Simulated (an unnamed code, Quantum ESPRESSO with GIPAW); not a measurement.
# From a field gradient to a quadrupolar line: 35Cl in Na3YCl6

A plane-wave PAW calculation (PBEsol, the unnamed code) gives this electric field gradient, in 10²¹ V/m² and Cartesian axes, at one Cl site of Na3YCl6 (atom 2; bound to YNa5; site symmetry 4mm):

```
     -1.1580        0.0000        0.0000
      0.0000       -1.1580        0.0000
      0.0000        0.0000        2.3159
```

35Cl has spin 3/2, Q = -0.08112 barn and |γ|/2π = 4.1765 MHz/T. The cell is the Fm-3m form of a database entry, atoms and cell relaxed, static and at 0 K. 

**Task.** Find C_Q, η_Q and ν_Q, and the shift and width of the central transition under fast MAS at 14.1 T and 16.4 T.

1. The tensor is symmetric and traceless. Its eigenvalues, ordered by size, are V_xx = -1.1580, V_yy = -1.1580 and V_zz = 2.3159.

2. η_Q = (V_xx − V_yy)/V_zz = 0.000.

3. C_Q = eQV_zz/h. One unit of 10²¹ V/m² with one barn gives 24.18 MHz, so C_Q = 24.18 × −0.08112 × 2.3159 = -4.543 MHz. A spectrum shows its size, not its sign.

4. ν_Q = 3C_Q/[2I(2I−1)] = 2.271 MHz in size, and P_Q = |C_Q|√(1 + η²/3) = 4.543 MHz.

5. The resonances lie at ν0 = 58.89 and 68.50 MHz, so ν_Q/ν0 is 0.039 at most and second order holds. The centre of gravity moves by δ_Q = −(3/40)(P_Q/ν0)² F × 10⁶ ppm, with F = [I(I+1) − 3/4]/[I²(2I−1)²] = 0.3333: -149 ppm at 14.1 T and -110 ppm at 16.4 T.

6. Summing the second-order term over orientations gives a full width of 319 ppm (19 kHz) and 236 ppm (16 kHz). In ppm both fall as 1/B²: (14.1/16.4)² = 0.739. The spinning rate must pass the static width for this shape to show cleanly.

Measured cost: 0.82 s on 4 threads of AMD EPYC 9R45 (Zen 5), shared host (unnamed code, SCF and fields at the nuclei, PBEsol, Na3YCl6, 10 atoms, k-mesh 3×3×3, cutoff 420 eV).

[Banner, clock, file and message-heading lines were taken out of the pw.x and gipaw.x logs.]

[Logs are printed without paths, hosts, clocks, repeated set-up lines and the standing remarks that a program may print on its own settings, such as how far it seeks lower states.]

[Hosts, paths, dates, database ids (printed as entryN), source tags and the programs' standing remarks are cut or masked in the printed files.]

[This study's Quantum ESPRESSO runs used a patched development version (8.0dev).]
